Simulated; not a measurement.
# Si_F (+1) in a 72-atom cell of MgF2 (P4_2/mnm)

Aim: the structure, spin and electronic states of Si_F in MgF2 (P4_2/mnm) with charge +1. The model is a cell of 72 host atoms with 1 F taken out and 1 Si put in.

Program: an electronic-structure code. Level of theory: plane-wave PAW DFT, PBEsol; relaxation and single points of a defect supercell at fixed charge in a uniform background. Results are calculated unless marked as measured.

## 1. Starting point

The cell holds 72 atoms: 24 Mg, 47 F and 1 Si. Cell: a = 9.279 Å, b = 9.279 Å, c = 9.191 Å, α = 90.0°, β = 90.0°, γ = 90.0°. It derives from MgF2 (space group P4_2/mnm). Nearest the centre at fractional (0.402, 0.598, 0.500): Si28 at 0.00 Å, Mg25 at 1.99 Å, Mg62 at 2.00 Å, Mg68 at 2.00 Å, F48 at 2.58 Å, F29 at 2.82 Å, F15 at 2.82 Å, F35 at 2.82 Å. The cell carries charge +1.

Known beforehand: the electronic dielectric constant, (2.03, 2.03, 2.06), and the static one, (5.73, 5.73, 4.84), from a response run on this crystal (DFPT, PBEsol) at that run's own cell.

The cell's shortest repeat is 9.2 Å.

The total moment is held at 2 μB.

## 2. Relaxing the atoms, PBEsol

Random displacements of about 0.05 Å break the site symmetry at the start, so that the relaxation can reach a distorted minimum if there is one. Forces are taken at one point at (¼, ¼, ¼). The cell holds 1 electron fewer than the neutral one, with a uniform background that keeps it neutral on the whole. The moment is locked at 2 μB to get this spin state; other moments, where tried, are runs of their own.

Contents of qp1_M2.relax/input.yaml:

```yaml
crystal:
  lattice:
    - [9.27873723, 0.0, 0.0]
    - [0.0, 9.27873723, 0.0]
    - [0.0, 0.0, 9.19092355]
  atoms:
    - { symbol: Mg, position: [0.25, 0.25, 0.16666667] }
    - { symbol: Mg, position: [0.0, 0.0, 0.0] }
    - { symbol: F, position: [0.34826869, 0.34826869, 0.0] }
    - { symbol: F, position: [0.40173131, 0.09826869, 0.16666667] }
    - { symbol: F, position: [0.15173131, 0.15173131, 0.0] }
    - { symbol: F, position: [0.09826869, 0.40173131, 0.16666667] }
    - { symbol: Mg, position: [0.25, 0.25, 0.5] }
    - { symbol: Mg, position: [0.0, 0.0, 0.33333333] }
    - { symbol: F, position: [0.34826869, 0.34826869, 0.33333333] }
    - { symbol: F, position: [0.40173131, 0.09826869, 0.5] }
    - { symbol: F, position: [0.15173131, 0.15173131, 0.33333333] }
    - { symbol: F, position: [0.09826869, 0.40173131, 0.5] }
    - { symbol: Mg, position: [0.25, 0.25, 0.83333333] }
    - { symbol: Mg, position: [0.0, 0.0, 0.66666667] }
    - { symbol: F, position: [0.34826869, 0.34826869, 0.66666667] }
    - { symbol: F, position: [0.40173131, 0.09826869, 0.83333333] }
    - { symbol: F, position: [0.15173131, 0.15173131, 0.66666667] }
    - { symbol: F, position: [0.09826869, 0.40173131, 0.83333333] }
    - { symbol: Mg, position: [0.25, 0.75, 0.16666667] }
    - { symbol: Mg, position: [0.0, 0.5, 0.0] }
    - { symbol: F, position: [0.34826869, 0.84826869, 0.0] }
    - { symbol: F, position: [0.40173131, 0.59826869, 0.16666667] }
    - { symbol: F, position: [0.15173131, 0.65173131, 0.0] }
    - { symbol: F, position: [0.09826869, 0.90173131, 0.16666667] }
    - { symbol: Mg, position: [0.25, 0.75, 0.5] }
    - { symbol: Mg, position: [0.0, 0.5, 0.33333333] }
    - { symbol: F, position: [0.34826869, 0.84826869, 0.33333333] }
    - { symbol: Si, position: [0.40173131, 0.59826869, 0.5] }
    - { symbol: F, position: [0.15173131, 0.65173131, 0.33333333] }
    - { symbol: F, position: [0.09826869, 0.90173131, 0.5] }
    - { symbol: Mg, position: [0.25, 0.75, 0.83333333] }
    - { symbol: Mg, position: [0.0, 0.5, 0.66666667] }
    - { symbol: F, position: [0.34826869, 0.84826869, 0.66666667] }
    - { symbol: F, position: [0.40173131, 0.59826869, 0.83333333] }
    - { symbol: F, position: [0.15173131, 0.65173131, 0.66666667] }
    - { symbol: F, position: [0.09826869, 0.90173131, 0.83333333] }
    - { symbol: Mg, position: [0.75, 0.25, 0.16666667] }
    - { symbol: Mg, position: [0.5, 0.0, 0.0] }
    - { symbol: F, position: [0.84826869, 0.34826869, 0.0] }
    - { symbol: F, position: [0.90173131, 0.09826869, 0.16666667] }
    - { symbol: F, position: [0.65173131, 0.15173131, 0.0] }
    - { symbol: F, position: [0.59826869, 0.40173131, 0.16666667] }
    - { symbol: Mg, position: [0.75, 0.25, 0.5] }
    - { symbol: Mg, position: [0.5, 0.0, 0.33333333] }
    - { symbol: F, position: [0.84826869, 0.34826869, 0.33333333] }
    - { symbol: F, position: [0.90173131, 0.09826869, 0.5] }
    - { symbol: F, position: [0.65173131, 0.15173131, 0.33333333] }
    - { symbol: F, position: [0.59826869, 0.40173131, 0.5] }
    - { symbol: Mg, position: [0.75, 0.25, 0.83333333] }
    - { symbol: Mg, position: [0.5, 0.0, 0.66666667] }
    - { symbol: F, position: [0.84826869, 0.34826869, 0.66666667] }
    - { symbol: F, position: [0.90173131, 0.09826869, 0.83333333] }
    - { symbol: F, position: [0.65173131, 0.15173131, 0.66666667] }
    - { symbol: F, position: [0.59826869, 0.40173131, 0.83333333] }
    - { symbol: Mg, position: [0.75, 0.75, 0.16666667] }
    - { symbol: Mg, position: [0.5, 0.5, 0.0] }
    - { symbol: F, position: [0.84826869, 0.84826869, 0.0] }
    - { symbol: F, position: [0.90173131, 0.59826869, 0.16666667] }
    - { symbol: F, position: [0.65173131, 0.65173131, 0.0] }
    - { symbol: F, position: [0.59826869, 0.90173131, 0.16666667] }
    - { symbol: Mg, position: [0.75, 0.75, 0.5] }
    - { symbol: Mg, position: [0.5, 0.5, 0.33333333] }
    - { symbol: F, position: [0.84826869, 0.84826869, 0.33333333] }
    - { symbol: F, position: [0.90173131, 0.59826869, 0.5] }
    - { symbol: F, position: [0.65173131, 0.65173131, 0.33333333] }
    - { symbol: F, position: [0.59826869, 0.90173131, 0.5] }
    - { symbol: Mg, position: [0.75, 0.75, 0.83333333] }
    - { symbol: Mg, position: [0.5, 0.5, 0.66666667] }
    - { symbol: F, position: [0.84826869, 0.84826869, 0.66666667] }
    - { symbol: F, position: [0.90173131, 0.59826869, 0.83333333] }
    - { symbol: F, position: [0.65173131, 0.65173131, 0.66666667] }
    - { symbol: F, position: [0.59826869, 0.90173131, 0.83333333] }
  host:
    repeats: [2, 2, 3]
    atoms:
      - { symbol: Mg, position: [0.5, 0.5, 0.5] }
      - { symbol: Mg, position: [0.0, 0.0, 0.0] }
      - { symbol: F, position: [0.69653738, 0.69653738, 0.0] }
      - { symbol: F, position: [0.80346262, 0.19653738, 0.5] }
      - { symbol: F, position: [0.30346262, 0.30346262, 0.0] }
      - { symbol: F, position: [0.19653738, 0.80346262, 0.5] }
total_charge: 1
basis:
  ecutwfc: 420
  xc_grid: 2
hamiltonian:
  xc: pbesol
  pseudopotentials: { kind: paw, paw: { folder: soft_1 }, xc_functional: pbe }
kpoints:
  mp_grid: { grid: [1, 1, 1], shift: [0.25, 0.25, 0.25] }
magnetization:
  spin_polarized: true
  initial_magnetization: 2
  spin_locking: { lock_magnetization: hard }
scf:
  occupations: { method: fixed }
  max_iter: 100
output:
  forces: true
  charged_corrections:
    epsilon: [2.03, 2.03, 2.06]
    static_epsilon: [5.73, 5.73, 4.84]
    defect_position: [0.401731, 0.598269, 0.5]
relax:
  f_tol: 0.02
  max_steps: 80
  random_displacement: { amplitude: 0.05, seed: 7580 }
checkpoint:
  write: "../qp1_M2.relax.run"
  compress: false
  write_wavefunctions: true
  write_every: 100000
```

On the command line:

```sh
> dft run input.yaml --threads 4 --pin off --max-ram 15073MiB --backend cpu --events-out ev --progress --plain --runs-dir out
```

Numbers of over 12 decimals in the logs are rounded to 6 here.

Output:

```text
[... repeated set-up lines and file paths are left out, and long positions are rounded to six places ...]
Engine: dft, x86_64-unknown-linux-gnu
Pseudopotentials: kind: paw
Pseudopotential: Mg, paw, valence charge 10, recommended cutoff 420 eV (normal), soft_1/Mg.paw
Pseudopotential: F, paw, valence charge 7, recommended cutoff 420 eV (normal), soft_1/F.paw
Pseudopotential: Si, paw, valence charge 4, recommended cutoff 420 eV (normal), soft_1/Si.paw
Functional definition: PBEsol
  exchange = pbesol_x
  correlation = pbesol_c
Crystal: 72 atoms, lattice volume = 791.292 Å³
Basis set: ecut = 420 eV, 15483 PW (Γ), exchange–correlation on 128×128×128 points (8 copies of the dense FFT grid, shifted against one another)
Bands: 359, of which v1, the nominal top of the filled ones, is band 286 counted from 1 (285 counted from 0)
Symmetry: 1 space group operations
k-points: 1
Non-local potential: Mg, projectors of the file, l = 0: 3, l = 1: 2, l = 2: 1
Non-local potential: F, projectors of the file, l = 0: 2, l = 1: 2, l = 2: 1
Non-local potential: Si, projectors of the file, l = 0: 2, l = 1: 2, l = 2: 1
PAW form: soft (Blöchl's): semilocal exchange-correlation on the pseudo side does not see the compensation charge
PAW frozen core: Mg, regenerated for the run's functional, and the local potential with it (the file was generated under x = pbe(κ = 0.804, μ = 0.219515), c = pbe(β = 0.066725))
PAW frozen core: F, regenerated for the run's functional, and the local potential with it (the file was generated under x = pbe(κ = 0.804, μ = 0.219515), c = pbe(β = 0.066725))
PAW frozen core: Si, regenerated for the run's functional, and the local potential with it (the file was generated under x = pbe(κ = 0.804, μ = 0.219515), c = pbe(β = 0.066725))
PAW one-centre angular grid: Mg, 110 points (default); XC on 64 Gauss nodes
PAW one-centre angular grid: F, 110 points (default); XC on 64 Gauss nodes
PAW one-centre angular grid: Si, 110 points (default); XC on 64 Gauss nodes
Initial density: superposition of atomic densities (chi_scale 0.1, normalization cell, long waves kept (reshape's long-wave potential 0.68 eV rms))
Starting moments: Σ|m| = 2 μB on 72 of 72 sites
Initial wavefunctions: pseudopotential atomic-orbital guess
Functional: x = pbesol(κ = 0.804, μ = 0.123457), c = pbesol(β = 0.046)
SCF iter   1: F=—  HF=-84277.440784 eV  |F-HF|=—  |Δ(HF+E_count)|=         —  Δρ=7.01e-2 (↑6.47e-2 ↓7.01e-2)  dr2=1.64e2  dr2_m=3.23e-1  M=2.000 μB ∫|m|=2.079 μB  β_m=0.30  ethr=3.10e-3  ⟨swp⟩=5.0  Hψ=2142  notcnv=0  defer=140
preconditioner: auto → Resta (q_TF=auto, 2.585 Å⁻¹)  ε∞=3.1  [insulator: Δε(μ)=0.061 eV  Ē_g=17.630 eV  n_scr=250 (ndim 8)  ℏωp=25.7 eV  f_vac=0.002  ε∞_Penn≈3.1]
spin=Collinear: Resta preconditioning applied to the charge; magnetization (m = ρ↑ − ρ↓) channel mixes plain (no charge-response kernel on spin).
SCF iter   2: F=—  HF=-84252.095417 eV  |F-HF|=—  |Δ(HF+E_count)|=    2.53e1  Δρ=3.85e-2 (↑3.59e-2 ↓3.85e-2)  dr2=3.34e1  dr2_m=4.38e-1  M=2.000 μB ∫|m|=2.164 μB  β_m=0.37  ethr=3.10e-3  ⟨swp⟩=3.0  Hψ=1303  notcnv=0  defer=142
SCF iter   3: F=—  HF=-84245.467994 eV  |F-HF|=—  |Δ(HF+E_count)|=    6.63e0  Δρ=2.16e-2 (↑2.05e-2 ↓2.16e-2)  dr2=1.24e1  dr2_m=1.80e-1  M=2.000 μB ∫|m|=2.134 μB  β_m=0.58  ethr=3.10e-3  ⟨swp⟩=2.0  Hψ=1286  notcnv=0  defer=139
SCF iter   4: F=—  HF=-84242.717766 eV  |F-HF|=—  |Δ(HF+E_count)|=    2.75e0  Δρ=6.33e-3 (↑6.33e-3 ↓6.19e-3)  dr2=1.28e0  dr2_m=5.05e-3  M=2.000 μB ∫|m|=2.083 μB  β_m=0.60  ethr=2.16e-3  ⟨swp⟩=3.0  Hψ=1119  notcnv=0  defer=141
SCF iter   5: F=—  HF=-84242.427164 eV  |F-HF|=—  |Δ(HF+E_count)|=   2.91e-1  Δρ=2.06e-3 (↑1.86e-3 ↓2.06e-3)  dr2=1.03e-1  dr2_m=9.92e-4  M=2.000 μB ∫|m|=2.064 μB  β_m=0.69  ethr=2.24e-4  ⟨swp⟩=2.5  Hψ=1063  notcnv=0  defer=142
SCF iter   6: F=—  HF=-84242.445237 eV  |F-HF|=—  |Δ(HF+E_count)|=   1.81e-2  Δρ=7.76e-4 (↑7.76e-4 ↓7.45e-4)  dr2=1.23e-2  dr2_m=1.72e-4  M=2.000 μB ∫|m|=2.058 μB  β_m=0.77  ethr=1.80e-5  ⟨swp⟩=2.0  Hψ=1157  notcnv=0  defer=142
SCF iter   7: F=—  HF=-84242.452414 eV  |F-HF|=—  |Δ(HF+E_count)|=   7.18e-3  Δρ=4.32e-4 (↑4.08e-4 ↓4.32e-4)  dr2=3.41e-3  dr2_m=1.58e-5  M=2.000 μB ∫|m|=2.056 μB  β_m=0.71  ethr=2.15e-6  ⟨swp⟩=2.0  Hψ=965  notcnv=0  defer=142
SCF iter   8: F=—  HF=-84242.454749 eV  |F-HF|=—  |Δ(HF+E_count)|=   2.33e-3  Δρ=6.88e-5 (↑6.86e-5 ↓6.88e-5)  dr2=1.46e-4  dr2_m=1.08e-6  M=2.000 μB ∫|m|=2.056 μB  β_m=0.85  ethr=5.96e-7  ⟨swp⟩=2.0  Hψ=964  notcnv=0  defer=142
SCF iter   9: F=—  HF=-84242.454895 eV  |F-HF|=—  |Δ(HF+E_count)|=   1.47e-4  Δρ=4.82e-5 (↑4.61e-5 ↓4.82e-5)  dr2=5.03e-5  dr2_m=1.46e-7  M=2.000 μB ∫|m|=2.056 μB  β_m=0.78  ethr=2.56e-8  ⟨swp⟩=2.0  Hψ=961  notcnv=0  defer=142
SCF iter  10: F=-84242.454895 eV  HF=-84242.454896 eV  |F-HF|=1.27e-6  |Δ(HF+E_count)|=   1.01e-6  Δρ=1.28e-5 (↑1.23e-5 ↓1.28e-5)  dr2=3.33e-6  dr2_m=4.05e-8  M=2.000 μB ∫|m|=2.056 μB  ethr=1.75e-9  ⟨swp⟩=2.0  Hψ=2259  notcnv=0
SCF 1 converged in 10 iterations: F = -84242.454895 eV  dr2 = 3.33e-6
  greatest PAW one-centre occupation: 1.001 electrons in one spin orbital (limit 2), on the Mg atom at site 24 (counted from 0), in its partial waves of l = 1
relax step   1: F+E_penalty+E_count = -84242.45489496 eV  Δ(F+E_penalty+E_count) = +0.000e0 eV  max|allowed force component| = 8.871e0 eV/Å  Δτ_max = 0.0000 Å  (10 SCF iters, dr2 threshold 1.00e-5 eV, accepted)
[... the SCF cycles and remarks between the steps are left out from here to the last step ...]
relax step   2: F+E_penalty+E_count = -84246.73643043 eV  Δ(F+E_penalty+E_count) = -4.282e0 eV  max|allowed force component| = 4.576e0 eV/Å  Δτ_max = 0.1948 Å  (6 SCF iters, dr2 threshold 1.00e-4 eV, accepted)
relax step   3: F+E_penalty+E_count = -84248.84527205 eV  Δ(F+E_penalty+E_count) = -2.109e0 eV  max|allowed force component| = 1.099e0 eV/Å  Δτ_max = 0.1948 Å  (6 SCF iters, dr2 threshold 1.00e-4 eV, accepted)
relax step   4: F+E_penalty+E_count = -84249.53858565 eV  Δ(F+E_penalty+E_count) = -6.933e-1 eV  max|allowed force component| = 3.080e-1 eV/Å  Δτ_max = 0.2000 Å  (7 SCF iters, dr2 threshold 7.55e-5 eV, accepted)
relax step   5: F+E_penalty+E_count = -84249.65070714 eV  Δ(F+E_penalty+E_count) = -1.121e-1 eV  max|allowed force component| = 2.657e-1 eV/Å  Δτ_max = 0.1668 Å  (8 SCF iters, dr2 threshold 5.93e-6 eV, accepted)
relax step   6: F+E_penalty+E_count = -84249.75917431 eV  Δ(F+E_penalty+E_count) = -1.085e-1 eV  max|allowed force component| = 4.212e-1 eV/Å  Δτ_max = 0.1972 Å  (8 SCF iters, dr2 threshold 5.54e-6 eV, accepted)
relax step   7: F+E_penalty+E_count = -84249.97698324 eV  Δ(F+E_penalty+E_count) = -2.178e-1 eV  max|allowed force component| = 4.861e-1 eV/Å  Δτ_max = 0.1959 Å  (6 SCF iters, dr2 threshold 1.00e-4 eV, accepted)
relax step   8: F+E_penalty+E_count = -84250.02485688 eV  Δ(F+E_penalty+E_count) = -4.787e-2 eV  max|allowed force component| = 1.858e0 eV/Å  Δτ_max = 0.1921 Å  (6 SCF iters, dr2 threshold 1.00e-4 eV, accepted)
relax step   9: F+E_penalty+E_count = -84250.07250002 eV  Δ(F+E_penalty+E_count) = -4.764e-2 eV  max|allowed force component| = 8.223e-1 eV/Å  Δτ_max = 0.2000 Å  (6 SCF iters, dr2 threshold 1.00e-4 eV, accepted)
relax step  10: F+E_penalty+E_count = -84250.20898707 eV  Δ(F+E_penalty+E_count) = -1.365e-1 eV  max|allowed force component| = 2.642e-1 eV/Å  Δτ_max = 0.1946 Å  (6 SCF iters, dr2 threshold 1.00e-4 eV, accepted)
relax step  11: F+E_penalty+E_count = -84250.23316606 eV  Δ(F+E_penalty+E_count) = -2.418e-2 eV  max|allowed force component| = 9.570e-2 eV/Å  Δτ_max = 0.0446 Å  (6 SCF iters, dr2 threshold 7.21e-6 eV, accepted)
relax step  12: F+E_penalty+E_count = -84250.23494495 eV  Δ(F+E_penalty+E_count) = -1.779e-3 eV  max|allowed force component| = 4.118e-2 eV/Å  Δτ_max = 0.0215 Å  (5 SCF iters, dr2 threshold 9.46e-7 eV, accepted)
SCF iter   1: F=—  HF=-84250.233435 eV  |F-HF|=—  |Δ(HF+E_count)|=         —  Δρ=1.99e-4 (↑1.99e-4 ↓1.67e-4)  dr2=5.16e-4  dr2_m=2.59e-5  M=2.000 μB ∫|m|=2.039 μB  β_m=0.30  ethr=7.49e-7  ⟨swp⟩=5.0  Hψ=1492  notcnv=0  defer=142
SCF iter   2: F=—  HF=-84250.233407 eV  |F-HF|=—  |Δ(HF+E_count)|=   2.82e-5  Δρ=1.40e-4 (↑1.40e-4 ↓1.17e-4)  dr2=2.43e-4  dr2_m=1.35e-5  M=2.000 μB ∫|m|=2.039 μB  β_m=0.63  ethr=9.02e-8  ⟨swp⟩=2.0  Hψ=1052  notcnv=0  defer=139
SCF iter   3: F=—  HF=-84250.233386 eV  |F-HF|=—  |Δ(HF+E_count)|=   2.09e-5  Δρ=1.73e-5 (↑1.73e-5 ↓1.67e-5)  dr2=4.50e-6  dr2_m=2.37e-7  M=2.000 μB ∫|m|=2.039 μB  β_m=0.60  ethr=4.24e-8  ⟨swp⟩=2.5  Hψ=1120  notcnv=0  defer=138
SCF iter   4: F=—  HF=-84250.235153 eV  |F-HF|=—  |Δ(HF+E_count)|=   1.77e-3  Δρ=6.31e-6 (↑5.89e-6 ↓6.31e-6)  dr2=5.75e-7  dr2_m=6.54e-8  M=2.000 μB ∫|m|=2.039 μB  β_m=0.72  ethr=7.87e-10  ⟨swp⟩=3.0  Hψ=1089  notcnv=0  defer=137
iter 5 did not close the SCF: its close was put off for a magnetic moment that had not settled (scf_convergence_deferred on its scf_iter line)
SCF iter   5: F=-84250.235153 eV  HF=-84250.235153 eV  |F-HF|=7.04e-9  |Δ(HF+E_count)|=   2.82e-7  Δρ=1.55e-6 (↑1.55e-6 ↓1.53e-6)  dr2=4.28e-8  dr2_m=4.71e-9  M=2.000 μB ∫|m|=2.039 μB  β_m=0.79  ethr=1.75e-11  ⟨swp⟩=4.0  Hψ=2250  notcnv=0
SCF iter   6: F=-84250.235153 eV  HF=-84250.235153 eV  |F-HF|=5.11e-9  |Δ(HF+E_count)|=   1.96e-8  Δρ=7.49e-7 (↑6.82e-7 ↓7.49e-7)  dr2=9.44e-9  dr2_m=2.21e-10  M=2.000 μB ∫|m|=2.039 μB  ethr=7.48e-12  ⟨swp⟩=2.0  Hψ=2006  notcnv=0
SCF 13 converged in 6 iterations: F = -84250.235153 eV  dr2 = 9.44e-9
relax step  13: F+E_penalty+E_count = -84250.23515333 eV  Δ(F+E_penalty+E_count) = -2.084e-4 eV  max|allowed force component| = 6.225e-3 eV/Å  Δτ_max = 0.0077 Å  (6 SCF iters, accepted)
NSCF: frozen V_eff on 1 k-points
the band table was solved once a step of the walk had ended and its energy, with any forces and stress, was formed, with the checks that follow a solve (3042 applications of the Hamiltonian). They found nothing against the state; [...]
SCF converged after 6 iterations
Stability checked in part: among states of this total moment the steps that led to this state did not find it unstable. No probe was made; neither looks for a lower state of another moment (fixed_total_moment; see scf.lower_state_search)
Magnetization: 2.0000 μB (287.0000 up, 285.0000 down)
Absolute magnetization: 2.0351 μB (∫|ρ↑−ρ↓|, with the PAW one-centre terms)
Spin contamination: 0.0041 ħ² per cell (⟨S²⟩ above its minimum at these occupations)
Per-site moments (μB) at R_I (Å): [(3.908493574697305e-5, 0.809932), (2.165181395349813e-5, 0.817688), (0.000318211, 0.819111), [... 69 left out ...]
Free energy (F): -84250.235153 eV
Harris-Foulkes:  -84250.235153 eV  (|F-HF|=5.11e-9)
Internal energy: -84250.235153 eV  (E = F + TS)
E sigma→0 (E₀):  -84250.235153 eV
Fermi energy:    6.882169 (↑ 6.882169, ↓ 3.114152) eV
--- Per-component energies (eV) ---
  E_band       = -9761.090755
  E_kinetic    = 11089.078050
  E_local      = -66343.410596  (includes V_loc(G=0)·N_el)
  E_nonlocal   = 8823.051671
  E_hartree    = 23306.851726
  E_xc         = -4282.695470
  E_vxc        = -5507.374017  (∫ρ·V_xc dr)
  E_paw        = -16771.287513  (= ΣΔE_a)
  E_vpaw       = -4436.160147  (= ΣTr[D̂ρ^β])
  E_aug_tail   = 0.028332  (compensation charges beyond the density's cutoff)
  E_ewald      = -40075.290415
  E_core_change = 3.439062  (= ΣΔE_core)
  E_smearing   = -0.000000  (= −TS)
  E_closure    = 0.000000  (closes the sum)
  E_deformation_potential = 13.035997  (in the stress; not in F)
  Σ components = -84250.235153   (vs F -84250.235153, Δ=0.00e0)
--- Forces (eV/Å), atoms counted from 1 ---
  atom   1  Mg     0.00040977     0.00053678    -0.00022304
  atom   2  Mg     0.00004362    -0.00075044    -0.00003985
  [... 12 atoms left out ...]
  atom  15  F     -0.00119919    -0.00079689    -0.00111668
  [... 9 atoms left out ...]
  atom  25  Mg     0.00392103    -0.00422489    -0.00008706
  [... 2 atoms left out ...]
  atom  28  Si    -0.00622457     0.00316670    -0.00000347
  atom  29  F      0.00157415     0.00089807     0.00042010
  [... 3 atoms left out ...]
  atom  33  F      0.00007525     0.00225289    -0.00162784
  [... 1 atom left out ...]
  atom  35  F      0.00137960     0.00081777    -0.00038101
  [... 12 atoms left out ...]
  atom  48  F     -0.00231040     0.00289531     0.00009874
  [... 13 atoms left out ...]
  atom  62  Mg     0.00184145    -0.00014442    -0.00164556
  [... 5 atoms left out ...]
  atom  68  Mg     0.00165923    -0.00022956     0.00162790
  [... 2 atoms left out ...]
  atom  71  F     -0.00048885    -0.00318846    -0.00092961
  [... 1 atom left out ...]
  max |Σ_I F_I| component: 1.52e-5 eV/Å
--- Charged-cell corrections in eV (Makov–Payne, q = +1.000 e, ε = [5.730, 5.730, 4.840]) ---
  F (periodic)     = -84250.235153  (uncorrected; the corrections below are reported, never added to it)
  E_corr1          = +0.406973  (monopole, q²α_M/2ε̄L, of the cell on which ε is isotropic)
  F Makov-Payne    = -84249.828181  (F + E_corr1; no measured alignment; for a localised charge, not one spread in a band: unchecked)
  no potential alignment in this run, which stands beside a crystal: run the host's input off dft write-host-input, and read the two finished runs by dft place-levels (neither reads a slab, a wire or a sheet, whose cell leaves a vacuum)
--- Band table (eV) ---
  k-point 0 ↑: bands = ["-68.4543", "-68.3696", "-68.3690", "-68.2343", [... 351 left out ...] "17.9062", "17.9636", "18.0262", "18.0570"]
  k-point 0 ↓: bands = ["-68.4543", "-68.3696", "-68.3690", "-68.2105", [... 351 left out ...] "17.9283", "17.9937", "18.0789", "18.0861"]
--- Relaxed structure (13 steps of the walk, 13 accepted, 0 SCFs on fresh bases) ---
  F+E_penalty+E_count = -84250.23515333 eV   max|allowed force component| = 6.225e-3 eV/Å
  atoms:
    - { symbol: Mg, position: [0.250182, 0.251480, 0.164517] }
    - { symbol: Mg, position: [0.003304, -0.002273, 0.000101] }
    [... 12 atoms left out ...]
    - { symbol: F, position: [0.350582, 0.350038, 0.666225] }
    [... 9 atoms left out ...]
    - { symbol: Mg, position: [0.199586, 0.761889, 0.500057] }
    [... 2 atoms left out ...]
    - { symbol: Si, position: [0.453355, 0.688262, 0.500210] }
    - { symbol: F, position: [0.149770, 0.648205, 0.330098] }
    [... 3 atoms left out ...]
    - { symbol: F, position: [0.325575, 0.871834, 0.671322] }
    [... 1 atom left out ...]
    - { symbol: F, position: [0.149830, 0.648177, 0.670021] }
    [... 12 atoms left out ...]
    - { symbol: F, position: [0.593388, 0.389482, 0.500096] }
    [... 13 atoms left out ...]
    - { symbol: Mg, position: [0.516343, 0.483304, 0.320383] }
    [... 5 atoms left out ...]
    - { symbol: Mg, position: [0.516477, 0.483271, 0.679854] }
    [... 2 atoms left out ...]
    - { symbol: F, position: [0.678449, 0.635317, 0.668142] }
    [... 1 atom left out ...]
```

Elapsed: 7.1 min, on 4 threads of Intel Xeon Platinum 8259CL at 2.50GHz (Skylake/Cascade Lake), shared host; peak memory 3.2 GiB.

(Part 1 of 2 ends here.)

[Logs are printed without paths, hosts, clocks, repeated set-up lines and the standing remarks that a program may print on its own settings, such as how far it seeks lower states.]

[Hosts, paths, dates, database ids (printed as entryN), source tags and the programs' standing remarks are cut or masked in the printed files.]

[A defect's name tells the site on which it was built; relaxed atoms can leave that site.]

[For some hosts the program warned that the k-mesh of the response run may be too coarse for force constants and the static dielectric constant; such warnings are not shown here.]
